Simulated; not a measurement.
# Zn2SeS: band edges against volume, part 3 of 4

How does the volume move the gap of Zn2SeS? The cell was relaxed beforehand at this level; its volume lies 3.5 % under that of the starting entry.

DFT PBEsol+D4, scalar-relativistic, plane waves, PAW.

So far, gap on the ground-state mesh (eV): step 2 (tight relaxation) 1.49; step 4 (band mesh and path, band mesh 12×12×12, V/V0 1.06) 1.28; step 5 (effective masses, V/V0 1.06) 1.28; step 8 (curvature at the band edges, V/V0 1.03) 1.38.

**11. Curvature at the band edges, V/V0 0.97**

input.yaml

```yaml
crystal:
  lattice:
    - [1.9103143812, 1.1029205222, 6.2491518159]
    - [-1.9103143812, 1.1029205222, 6.2491518159]
    - [0.0, -2.2058410444, 6.2491518159]
  atoms:
    - { symbol: Zn, position: [0.00412726, 0.00412726, 0.00412726] }
    - { symbol: Zn, position: [0.4960525884, 0.4960525884, 0.4960525884] }
    - { symbol: Se, position: [0.624112378, 0.624112378, 0.624112378] }
    - { symbol: S, position: [0.1257067736, 0.1257067736, 0.1257067736] }
kpoints:
  mp_grid: { grid: [9, 9, 9] }
hamiltonian:
  xc: pbesol
  dispersion: d4
scf:
  occupations: { method: gaussian, width: 0.01 }
  n_extra_bands: 10
output:
  eigenvalues: true
  eigenstates:
    kpoints:
      - [0.0, 0.0, 0.0]
      - [0.002432288, -0.002432288, 0.0]
      - [0.001404282, 0.001404282, -0.002808564]
      - [0.007956667, 0.007956667, 0.007956667]
      - [0.002712865, -0.00072691, -0.001985955]
      - [0.00072691, -0.002712865, 0.001985955]
      - [0.007346101, 0.003906326, 0.005626213]
      - [-0.003906326, -0.007346101, -0.005626213]
      [... 98 more points cut here ...]
checkpoint:
  read: start.run
  write: ck
  compress: false
  write_wavefunctions: false
  write_every: 100000
```

Started as:

```
$ dft run input.yaml --threads 4 --pin off --max-ram 8192MiB --backend cpu --events-out ev --progress --plain --runs-dir out
```

Numbers of over 12 decimals in the logs are rounded to 6 here.

The program printed:

```text
[...]
Crystal: 4 atoms, lattice volume = 78.999 Å³
Basis set: ecut = 420 eV, 1527 PW (Γ), FFT grids on a1−a3, a2−a3, a3
Bands: 33, of which v1, the nominal top of the filled ones, is band 23 counted from 1 (22 counted from 0)
Symmetry: 6 space group operations
[...]
k-points: 85 of 729 (time reversal used)
[...]
--- Band table (eV; the first three rows and the last of 85) ---
  k-point 0: bands = [... 19 lower, 6.0704, 7.1608, 7.3831, 7.3831, 8.9890, 10.2351, 13.1115, 13.1115, ... 6 higher]
  k-point 1: bands = [... 19 lower, 5.9256, 6.4309, 6.9982, 7.1485, 9.7732, 10.9368, 12.8084, 13.2599, ... 6 higher]
  k-point 2: bands = [... 19 lower, 4.9989, 5.5927, 6.5153, 6.6302, 10.7628, 11.5464, 12.3987, 13.3145, ... 6 higher]
  k-point 84: bands = [... 19 lower, 5.6719, 6.0307, 6.5177, 6.9875, 10.6694, 11.3813, 12.6933, 13.4644, ... 6 higher]
[key lines of the parts left out:]
SCF converged after 3 iterations
Free energy (F): -12874.568880 eV
Fermi energy:    8.186069 eV
```

It took 8.5 s on 4 threads of Arm Neoverse V2, shared host; peak memory 0.47 GiB; 33 s of CPU time.

At V/V0 = 0.97 the gap is 1.61 eV, from Γ to Γ, against 1.38 eV (Γ to Γ) at 1.03.

**12. Another volume, V/V0 0.94**

The next volume of the series.

The cell differs from the one that the last finished run ended in (a 6.627 → 6.557 Å, b 6.627 → 6.557 Å, c 6.627 → 6.557 Å).

input.yaml

```yaml
crystal:
  lattice:
    - [1.8905588962, 1.0915146876, 6.1831027312]
    - [-1.8905588962, 1.0915146876, 6.1831027312]
    - [0.0, -2.1830293753, 6.1831027312]
  atoms:
    - { symbol: Zn, position: [0.0040085379, 0.0040085379, 0.0040085379] }
    - { symbol: Zn, position: [0.4961714892, 0.4961714892, 0.4961714892] }
    - { symbol: Se, position: [0.624252156, 0.624252156, 0.624252156] }
    - { symbol: S, position: [0.1255668169, 0.1255668169, 0.1255668169] }
kpoints:
  mp_grid: { grid: [9, 9, 9] }
hamiltonian:
  xc: pbesol
  dispersion: d4
scf:
  occupations: { method: gaussian, width: 0.02 }
output:
  forces: true
  stress: true
  eigenvalues: true
relax:
  adjacent_minimum: "off"
  f_tol: 0.001
  max_steps: 60
  cell: { stress_tol: 0.02, fix: [volume] }
```

The program printed:

```text
[...]
Crystal: 4 atoms, lattice volume = 76.556 Å³
Basis set: ecut = 420 eV, 1479 PW (Γ), FFT grids on a1−a3, a2−a3, a3, exchange–correlation on 54×54×90 points (8 copies of the dense FFT grid, shifted against one another)
Bands: 28, of which v1, the nominal top of the filled ones, is band 23 counted from 1 (22 counted from 0)
Symmetry: 6 space group operations
[...]
--- Relaxed structure (5 steps of the walk, 5 accepted, 1 SCFs on fresh bases) ---
[...]
cell:  # Å, volume = 76.5557 Å³
    - [1.890280, 1.091353, 6.184929]
    - [-1.890280, 1.091353, 6.184929]
    - [0, -2.182707, 6.184929]
  atoms:
    - { symbol: Zn, position: [0.00425162, 0.00425162, 0.00425162] }
    - { symbol: Zn, position: [0.495920, 0.495920, 0.495920] }
    - { symbol: Se, position: [0.623969, 0.623969, 0.623969] }
    - { symbol: S, position: [0.125859, 0.125859, 0.125859] }
[key lines of the parts left out:]
SCF converged after 5 iterations
Free energy (F): -12874.510393 eV
Fermi energy:    8.715130 eV
P = ⅓ Tr σ = 5.3055 GPa (53.055 kbar)
```

Run time: 23 s. Hardware: 4 threads; peak memory 0.49 GiB; 88 s of CPU time.

Relaxation path:

| step | energy less that of the first step (eV) | largest force component (eV/Å) | pressure (GPa) | volume (Å³) |
| --- | --- | --- | --- | --- |
| 1 | 0.0000 | 0.0622 | 5.34 | 76.56 |
| 2 | -0.0004 | 0.0205 | 5.32 | 76.56 |
| 3 | -0.0005 | 0.0034 | 5.31 | 76.56 |
| 4 | -0.0005 | 0.0010 | 5.31 | 76.56 |
| 5 | -0.0005 | 0.0008 | 5.31 | 76.56 |
| 6* | -0.0005 | 0.0008 | 5.31 | 76.56 |

Relaxation steps marked * repeat the geometry before them on a plane-wave basis chosen anew for their cell, so energy and pressure can jump there.

The run keeps the 6 symmetry operations that it works with, so distortions that break them were not tested.

| conventional cell, symmetrised | before | after | change |
| --- | --- | --- | --- |
| a (Å) | 3.781 | 3.781 | -0.0 % |
| b (Å) | 3.781 | 3.781 | -0.0 % |
| c (Å) | 18.549 | 18.555 | +0.0 % |
| volume (Å³/atom) | 19.14 | 19.14 | -0.0 % |

The cell shrank by 0.0 % in volume. From the first step to the last the energy fell by 0.000 eV, across changes of basis, and the largest move was 0.005 Å (S4).

**13. Band mesh and path, band mesh 18×18×18, V/V0 0.94**

input.yaml

```yaml
crystal:
  lattice:
    - [1.8902797044, 1.0913534962, 6.1849293383]
    - [-1.8902797044, 1.0913534962, 6.1849293383]
    - [0.0, -2.1827069924, 6.1849293383]
  atoms:
    - { symbol: Zn, position: [0.0042516215, 0.0042516215, 0.0042516215] }
    - { symbol: Zn, position: [0.4959197073, 0.4959197073, 0.4959197073] }
    - { symbol: Se, position: [0.6239685744, 0.6239685744, 0.6239685744] }
    - { symbol: S, position: [0.1258590968, 0.1258590968, 0.1258590968] }
kpoints:
  mp_grid: { grid: [9, 9, 9] }
  band_path:
    path:
      - [[0.0, 0.0, 0.0], [-0.5, -0.5, -0.5], [-0.5, -0.18742393, -0.81257607]]
      - [[-0.18742393, 0.18742393, -0.5], [0.0, 0.0, -0.5], [0.0, 0.0, 0.0], [0.0, 0.34371197, -0.34371197]]
      - [[-0.34371197, 0.0, -0.65628803], [-0.5, 0.0, -0.5], [0.0, 0.0, 0.0]]
    npoints: 8
hamiltonian:
  xc: pbesol
  dispersion: d4
scf:
  occupations: { method: gaussian, width: 0.01 }
  n_extra_bands: 10
output:
  eigenvalues: true
  boltztrap: { nscf_kmesh: [18, 18, 18] }
checkpoint:
  read: start.run
  write: ck
  compress: false
  write_wavefunctions: false
  write_every: 100000
```

The program printed:

```text
[...]
Crystal: 4 atoms, lattice volume = 76.556 Å³
Basis set: ecut = 420 eV, 1479 PW (Γ), FFT grids on a1−a3, a2−a3, a3
Bands: 33, of which v1, the nominal top of the filled ones, is band 23 counted from 1 (22 counted from 0)
Symmetry: 6 space group operations
[...]
k-points: 85 of 729 (time reversal used)
[...]
--- Band table (eV; the first three rows and the last of 85) ---
  k-point 0: bands = [... 19 lower, 6.4808, 7.6214, 7.8530, 7.8530, 9.5771, 10.7644, 13.5376, 13.5376, ... 6 higher]
  k-point 1: bands = [... 19 lower, 6.3276, 6.8884, 7.4513, 7.6043, 10.3543, 11.4803, 13.2398, 13.6943, ... 6 higher]
  k-point 2: bands = [... 19 lower, 5.4153, 5.9764, 6.9459, 7.0586, 11.3205, 12.0481, 12.8494, 13.8150, ... 6 higher]
  k-point 84: bands = [... 19 lower, 6.0608, 6.4377, 6.9481, 7.4348, 11.2095, 11.9677, 13.1642, 13.9559, ... 6 higher]
[key lines of the parts left out:]
SCF converged after 3 iterations
Free energy (F): -12874.510457 eV
Fermi energy:    8.715078 eV
```

Elapsed: 30 s, on 4 threads; peak memory 0.88 GiB.

The electronic bands at the labelled points (eV, zero at the Fermi level of the run; v1 is the highest filled band, c1 the lowest empty one):

| point | v4 | v3 | v2 | v1 | c1 | c2 | c3 | c4 |
| --- | --- | --- | --- | --- | --- | --- | --- | --- |
| Γ | -2.23 | -1.09 | -0.86 | -0.86 | 0.86 | 2.05 | 4.82 | 4.82 |
| halfway | -2.15 | -2.15 | -1.00 | -1.00 | 1.62 | 2.28 | 4.88 | 5.07 |
| T | -2.04 | -2.04 | -1.16 | -1.16 | 1.91 | 2.56 | 5.33 | 5.33 |
| halfway | -3.41 | -3.21 | -2.63 | -2.16 | 3.31 | 3.61 | 3.74 | 4.44 |
| H2 | -4.69 | -4.25 | -3.19 | -2.85 | 3.04 | 3.12 | 4.89 | 5.69 |
| jump to H0 | -4.69 | -4.25 | -3.19 | -2.85 | 3.04 | 3.12 | 4.89 | 5.69 |
| halfway | -4.54 | -4.25 | -3.31 | -2.99 | 3.92 | 4.30 | 4.55 | 4.91 |
| L | -4.03 | -3.77 | -3.33 | -2.55 | 2.59 | 3.08 | 4.68 | 5.01 |
| halfway | -3.65 | -2.83 | -1.94 | -1.80 | 2.73 | 3.33 | 4.10 | 5.31 |
| Γ | -2.23 | -1.09 | -0.86 | -0.86 | 0.86 | 2.05 | 4.82 | 4.82 |
| halfway | -4.11 | -3.50 | -2.74 | -1.52 | 3.15 | 4.15 | 4.53 | 5.12 |
| S0 | -4.86 | -4.17 | -3.26 | -2.86 | 2.80 | 4.03 | 4.41 | 5.46 |
| jump to S2 | -4.86 | -4.17 | -3.26 | -2.86 | 2.80 | 4.03 | 4.41 | 5.46 |
| halfway | -4.37 | -3.50 | -2.93 | -2.35 | 2.18 | 2.84 | 3.57 | 4.77 |
| F | -3.75 | -3.69 | -2.07 | -1.98 | 1.70 | 1.94 | 2.57 | 5.44 |
| halfway | -3.78 | -3.05 | -1.63 | -1.49 | 2.15 | 2.86 | 4.80 | 5.58 |
| Γ | -2.23 | -1.09 | -0.86 | -0.86 | 0.86 | 2.05 | 4.82 | 4.82 |

On this path the gap is direct, 1.72 eV, with the valence top at Γ and the conduction bottom at Γ.

**14. Curvature at the band edges, V/V0 0.94**

input.yaml, the sections that differ from step 13:

```yaml
kpoints:
  mp_grid: { grid: [9, 9, 9] }
output:
  eigenvalues: true
  eigenstates:
    kpoints:
      - [0.0, 0.0, 0.0]
      - [0.002406779, -0.002406779, 0.0]
      - [0.001389554, 0.001389554, -0.002779109]
      - [0.007874897, 0.007874897, 0.007874897]
      - [0.002684413, -0.000719286, -0.001965127]
      - [0.000719286, -0.002684413, 0.001965127]
      - [0.007270242, 0.003866543, 0.005568393]
      - [-0.003866543, -0.007270242, -0.005568393]
      [... 151 more points cut here ...]
# crystal, hamiltonian, scf, checkpoint: as in step 13
```

The program printed:

```text
[...]
Crystal: 4 atoms, lattice volume = 76.556 Å³
Basis set: ecut = 420 eV, 1479 PW (Γ), FFT grids on a1−a3, a2−a3, a3
Bands: 33, of which v1, the nominal top of the filled ones, is band 23 counted from 1 (22 counted from 0)
Symmetry: 6 space group operations
[...]
k-points: 85 of 729 (time reversal used)
[...]
--- Band table (eV; the first three rows and the last of 85) ---
  k-point 0: bands = [... 19 lower, 6.4808, 7.6214, 7.8530, 7.8530, 9.5771, 10.7644, 13.5376, 13.5376, ... 6 higher]
  k-point 1: bands = [... 19 lower, 6.3276, 6.8884, 7.4513, 7.6043, 10.3543, 11.4803, 13.2398, 13.6943, ... 6 higher]
  k-point 2: bands = [... 19 lower, 5.4153, 5.9764, 6.9459, 7.0586, 11.3205, 12.0481, 12.8494, 13.8150, ... 6 higher]
  k-point 84: bands = [... 19 lower, 6.0608, 6.4377, 6.9481, 7.4348, 11.2095, 11.9677, 13.1642, 13.9559, ... 6 higher]
[key lines of the parts left out:]
SCF converged after 3 iterations
Free energy (F): -12874.510457 eV
Fermi energy:    8.715078 eV
```

Elapsed: 12 s, on 4 threads; peak memory 0.49 GiB.

At V/V0 = 0.94 the gap is 1.72 eV, from Γ to Γ, against 1.61 eV (Γ to Γ) at 0.97.

**15. Another volume, V/V0 0.9**

The next volume of the series.

The cell differs from the one that the last finished run ended in (a 6.559 → 6.463 Å, b 6.559 → 6.463 Å, c 6.559 → 6.463 Å).

input.yaml

```yaml
crystal:
  lattice:
    - [1.8633528273, 1.0758072564, 6.0941248531]
    - [-1.8633528273, 1.0758072564, 6.0941248531]
    - [0.0, -2.1516145129, 6.0941248531]
  atoms:
    - { symbol: Zn, position: [0.0040085379, 0.0040085379, 0.0040085379] }
    - { symbol: Zn, position: [0.4961714892, 0.4961714892, 0.4961714892] }
    - { symbol: Se, position: [0.624252156, 0.624252156, 0.624252156] }
    - { symbol: S, position: [0.1255668169, 0.1255668169, 0.1255668169] }
kpoints:
  mp_grid: { grid: [9, 9, 9] }
hamiltonian:
  xc: pbesol
  dispersion: d4
scf:
  occupations: { method: gaussian, width: 0.02 }
output:
  forces: true
  stress: true
  eigenvalues: true
relax:
  adjacent_minimum: "off"
  f_tol: 0.001
  max_steps: 60
  cell: { stress_tol: 0.02, fix: [volume] }
```

The program printed:

```text
[...]
Crystal: 4 atoms, lattice volume = 73.298 Å³
Basis set: ecut = 420 eV, 1443 PW (Γ), FFT grids on a1−a3, a2−a3, a3, exchange–correlation on 50×50×90 points (8 copies of the dense FFT grid, shifted against one another)
Bands: 28, of which v1, the nominal top of the filled ones, is band 23 counted from 1 (22 counted from 0)
Symmetry: 6 space group operations
[...]
--- Relaxed structure (5 steps of the walk, 5 accepted, 1 SCFs on fresh bases) ---
[...]
cell:  # Å, volume = 73.2980 Å³
    - [1.862919, 1.075557, 6.096960]
    - [-1.862919, 1.075557, 6.096960]
    - [0, -2.151114, 6.096960]
  atoms:
    - { symbol: Zn, position: [0.00444783, 0.00444783, 0.00444783] }
    - { symbol: Zn, position: [0.495721, 0.495721, 0.495721] }
    - { symbol: Se, position: [0.623760, 0.623760, 0.623760] }
    - { symbol: S, position: [0.126070, 0.126070, 0.126070] }
[key lines of the parts left out:]
SCF converged after 6 iterations
Free energy (F): -12874.357000 eV
Fermi energy:    9.474918 eV
P = ⅓ Tr σ = 9.9546 GPa (99.546 kbar)
```

Elapsed: 24 s, on 4 threads; peak memory 0.48 GiB.

The relaxation ends with a largest force component of 1.1e-4 eV/Å.

**16. Bands over the whole zone, band mesh 18×18×18, V/V0 0.9**

input.yaml

```yaml
crystal:
  lattice:
    - [1.862919479, 1.0755570627, 6.0969603869]
    - [-1.862919479, 1.0755570627, 6.0969603869]
    - [0.0, -2.1511141254, 6.0969603869]
  atoms:
    - { symbol: Zn, position: [0.0044478311, 0.0044478311, 0.0044478311] }
    - { symbol: Zn, position: [0.4957210996, 0.4957210996, 0.4957210996] }
    - { symbol: Se, position: [0.623759771, 0.623759771, 0.623759771] }
    - { symbol: S, position: [0.1260702983, 0.1260702983, 0.1260702983] }
kpoints:
  mp_grid: { grid: [9, 9, 9] }
  band_path:
    path:
      - [[0.0, 0.0, 0.0], [-0.5, -0.5, -0.5], [-0.5, -0.18741336, -0.81258664]]
      - [[-0.18741336, 0.18741336, -0.5], [0.0, 0.0, -0.5], [0.0, 0.0, 0.0], [0.0, 0.34370668, -0.34370668]]
      - [[-0.34370668, 0.0, -0.65629332], [-0.5, 0.0, -0.5], [0.0, 0.0, 0.0]]
    npoints: 8
hamiltonian:
  xc: pbesol
  dispersion: d4
scf:
  occupations: { method: gaussian, width: 0.01 }
  n_extra_bands: 10
output:
  eigenvalues: true
  boltztrap: { nscf_kmesh: [18, 18, 18] }
checkpoint:
  read: start.run
  write: ck
  compress: false
  write_wavefunctions: false
  write_every: 100000
```

The program printed:

```text
[...]
Crystal: 4 atoms, lattice volume = 73.298 Å³
Basis set: ecut = 420 eV, 1443 PW (Γ), FFT grids on a1−a3, a2−a3, a3
Bands: 33, of which v1, the nominal top of the filled ones, is band 23 counted from 1 (22 counted from 0)
Symmetry: 6 space group operations
[...]
k-points: 85 of 729 (time reversal used)
[...]
--- Band table (eV; the first three rows and the last of 85) ---
  k-point 0: bands = [... 19 lower, 7.0732, 8.2858, 8.5309, 8.5309, 10.4188, 11.5254, 14.1452, 14.1452, ... 6 higher]
  k-point 1: bands = [... 19 lower, 6.9076, 7.5476, 8.1050, 8.2615, 11.1857, 12.2582, 13.8570, 14.3172, ... 6 higher]
  k-point 2: bands = [... 19 lower, 6.0170, 6.5297, 7.5674, 7.6760, 12.0991, 12.7675, 13.5005, 14.5359, ... 6 higher]
  k-point 84: bands = [... 19 lower, 6.6221, 7.0249, 7.5694, 8.0796, 11.9757, 12.8027, 13.8416, 14.6523, ... 6 higher]
[key lines of the parts left out:]
SCF converged after 3 iterations
Free energy (F): -12874.357074 eV
Fermi energy:    9.474873 eV
```

The job ended after 27 s (4 threads; peak memory 0.85 GiB).

Electronic bands along the path, in eV, zero at the Fermi level of the run; v1 is the highest filled band, c1 the lowest empty one:

| point | v4 | v3 | v2 | v1 | c1 | c2 | c3 | c4 |
| --- | --- | --- | --- | --- | --- | --- | --- | --- |
| Γ | -2.40 | -1.19 | -0.94 | -0.94 | 0.94 | 2.05 | 4.67 | 4.67 |
| halfway | -2.31 | -2.31 | -1.09 | -1.09 | 1.64 | 2.33 | 4.79 | 4.93 |
| T | -2.20 | -2.20 | -1.27 | -1.27 | 1.89 | 2.61 | 5.18 | 5.18 |
| halfway | -3.66 | -3.44 | -2.83 | -2.33 | 3.21 | 3.51 | 3.76 | 4.43 |
| H2 | -5.00 | -4.54 | -3.42 | -3.07 | 2.90 | 3.00 | 4.91 | 5.72 |
| jump to H0 | -5.00 | -4.54 | -3.42 | -3.07 | 2.90 | 3.00 | 4.91 | 5.72 |
| halfway | -4.86 | -4.54 | -3.57 | -3.22 | 3.84 | 4.19 | 4.58 | 4.90 |
| L | -4.30 | -4.03 | -3.58 | -2.75 | 2.44 | 2.96 | 4.66 | 5.02 |
| halfway | -3.83 | -3.05 | -2.09 | -1.95 | 2.70 | 3.29 | 4.01 | 5.30 |
| Γ | -2.40 | -1.19 | -0.94 | -0.94 | 0.94 | 2.05 | 4.67 | 4.67 |
| halfway | -4.32 | -3.76 | -2.96 | -1.65 | 3.21 | 4.06 | 4.48 | 5.07 |
| S0 | -5.19 | -4.45 | -3.50 | -3.08 | 2.64 | 3.99 | 4.34 | 5.47 |
| jump to S2 | -5.19 | -4.45 | -3.50 | -3.08 | 2.64 | 3.99 | 4.34 | 5.47 |
| halfway | -4.69 | -3.77 | -3.13 | -2.53 | 1.99 | 2.84 | 3.48 | 4.61 |
| F | -4.03 | -3.96 | -2.24 | -2.14 | 1.49 | 1.91 | 2.43 | 5.31 |
| halfway | -4.03 | -3.28 | -1.77 | -1.61 | 2.15 | 2.74 | 4.79 | 5.47 |
| Γ | -2.40 | -1.19 | -0.94 | -0.94 | 0.94 | 2.05 | 4.67 | 4.67 |

Between step 4 and this run (band mesh 18×18×18 and V/V0 0.9) the value for the gap on the ground-state mesh moves from 1.28 eV to 1.89 eV.

**17. Effective masses, V/V0 0.9**

input.yaml, the sections that differ from step 16:

```yaml
kpoints:
  mp_grid: { grid: [9, 9, 9] }
output:
  eigenvalues: true
  eigenstates:
    kpoints:
      - [0.0, 0.0, 0.0]
      - [0.002371943, -0.002371943, 0.0]
      - [0.001369442, 0.001369442, -0.002738884]
      - [0.007762891, 0.007762891, 0.007762891]
      - [0.002645558, -0.000708875, -0.001936683]
      - [0.000708875, -0.002645558, 0.001936683]
      - [0.00716641, 0.003811976, 0.005489193]
      - [-0.003811976, -0.00716641, -0.005489193]
      [... 151 more points cut here ...]
# crystal, hamiltonian, scf, checkpoint: as in step 16
```

The program printed:

```text
[...]
Crystal: 4 atoms, lattice volume = 73.298 Å³
Basis set: ecut = 420 eV, 1443 PW (Γ), FFT grids on a1−a3, a2−a3, a3
Bands: 33, of which v1, the nominal top of the filled ones, is band 23 counted from 1 (22 counted from 0)
Symmetry: 6 space group operations
[...]
k-points: 85 of 729 (time reversal used)
[...]
--- Band table (eV; the first three rows and the last of 85) ---
  k-point 0: bands = [... 19 lower, 7.0732, 8.2858, 8.5309, 8.5309, 10.4188, 11.5254, 14.1452, 14.1452, ... 6 higher]
  k-point 1: bands = [... 19 lower, 6.9076, 7.5476, 8.1050, 8.2615, 11.1857, 12.2582, 13.8570, 14.3172, ... 6 higher]
  k-point 2: bands = [... 19 lower, 6.0170, 6.5297, 7.5674, 7.6760, 12.0991, 12.7675, 13.5005, 14.5359, ... 6 higher]
  k-point 84: bands = [... 19 lower, 6.6221, 7.0249, 7.5694, 8.0796, 11.9757, 12.8027, 13.8416, 14.6523, ... 6 higher]
[key lines of the parts left out:]
SCF converged after 3 iterations
Free energy (F): -12874.357074 eV
Fermi energy:    9.474873 eV
```

It took 10 s on 4 threads; peak memory 0.48 GiB.

Principal masses from central differences at 0.008 and 0.03 1/Å; none where several bands meet, where no mass tensor could be fitted or where the gap at the point is too small for a parabola. Band extrema:

| band | point | k1 | k2 | k3 | valleys in the zone | degeneracy | E - E_VBM (eV) | direct gap there (eV) | m1 (m_e) | m2 (m_e) | m3 (m_e) | DOS mass of one valley (m_e) | conductivity mass (m_e) | non-parabolicity (1/eV) |
| --- | --- | --- | --- | --- | --- | --- | --- | --- | --- | --- | --- | --- | --- | --- |
| conduction | Γ | 0 | 0 | 0 | 1 | 1 | 1.888 | 1.888 | 0.159 | 0.159 | 0.166 | 0.161 | 0.161 | - |
| conduction | F | 0 | -0.5 | -0.5 | 3 | 1 | 2.436 | 3.628 | 0.295 | 0.301 | 1.03 | 0.451 | 0.391 | - |
| valence | Γ | 0 | 0 | 0 | 1 | 2 | 0 | 1.888 | - | - | - | - | - | - |

At V/V0 = 0.9 the gap is 1.89 eV, from Γ to Γ, against 1.72 eV (Γ to Γ) at 0.94.

(Part 3 of 4 ends here.)

[Launcher and loader lines and one remark on files are left out of these logs.]

[Logs are printed without paths, hosts, clocks, repeated set-up lines and the standing remarks that a program may print on its own settings, such as how far it seeks lower states.]

[Hosts, paths, dates, database ids (printed as entryN), source tags and the programs' standing remarks are cut or masked in the printed files.]
